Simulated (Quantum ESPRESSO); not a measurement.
Computed results, one entry a study.

## Bands by layer and vacuum level of monolayer T-HfS2, strain +3 %

The cell holds 3 atoms: 2 S and 1 Hf. Cell: a = 3.749 Å, b = 3.749 Å, c = 17.859 Å, α = 90.0°, β = 90.0°, γ = 120.0°. It derives from HfS2. How the cell was made: sheets cut from a layered crystal; 1 sheet; biaxial strain (%): 3.; then relaxed. Regions: L1, 1 atom (1 S); L2, 1 atom (1 Hf); L3, 1 atom (1 S). Vacuum lies along c.

```xyz
3
Lattice="3.7489 0.0000 0.0000 -1.8744 3.2466 0.0000 0.0000 0.0000 17.8588" Properties=species:S:1:pos:R:3
S     0.0000    2.1644   10.2960
Hf    0.0000    0.0000    8.9294
S     1.8744    1.0822    7.5628
```

```yaml
method: DFT, PBEsol, plane waves, ultrasoft GBRV pseudopotentials, scalar-relativistic
program: Quantum ESPRESSO 7.5
settings_of_one_run: cutoff 544.2 eV, 12×12×1 k-mesh, fd occupations, smearing width 0.02 eV, gbrv-pbesol-1.5, 20 bands, spectral half width 0.2 eV, supercell matrix ([1, 0, 0], [0, 1, 0], [0, 0, 1]), weights of the smooth orbitals' plane-wave coefficients, renormalised
notes: Spin–orbit coupling is left out, which matters for the heavy atoms here. The affinity uses the Kohn–Sham gap, which is too small, so the true affinity is lower and the true ionisation potential usually higher.
ionisation_potential: 6.62 eV
electron_affinity_kohn_sham: 4.98 eV
```

The valence top of monolayer T-HfS2, strain +3 % lies 6.62 eV below the vacuum and the lowest empty level 4.98 eV. The gap on the path is indirect, from Γ to M.

Wall times in the study that this comes from, which may hold more runs than are used here (HfS2, 3 atoms, cutoff 544.2 eV), on shared hosts:

| program | run | level | k-mesh | hardware | wall time |
| --- | --- | --- | --- | --- | --- |
| Quantum ESPRESSO's pw.x | relaxation of atoms | PBEsol+D3(BJ) | 6×6×1 | 4 MPI ranks of Arm Neoverse V2 | 64 s |
| Quantum ESPRESSO's pw.x | SCF | PBEsol | 12×12×1 | 4 MPI ranks of Arm Neoverse V2 | 30 s |
| Quantum ESPRESSO's pp.x and average.x | post-processing | PBEsol | 12×12×1 | 1 thread of Arm Neoverse V2 | 2.2 s |
| Quantum ESPRESSO's pw.x | bands at fixed density | PBEsol | – | 4 MPI ranks of Arm Neoverse V2 | 26 s |

Each time is that of one step. Some steps read the files of earlier runs, which need not all be listed here.

[Logs are printed without paths, hosts, clocks, repeated set-up lines and the standing remarks that a program may print on its own settings, such as how far it seeks lower states.]

[Hosts, paths, dates, database ids (printed as entryN), source tags and the programs' standing remarks are cut or masked in the printed files.]

[Maps of the electrostatic potential energy from the unnamed code leave out the sawtooth potential of an applied field or a dipole correction, so their vacuum need not be flat; work functions include it.]
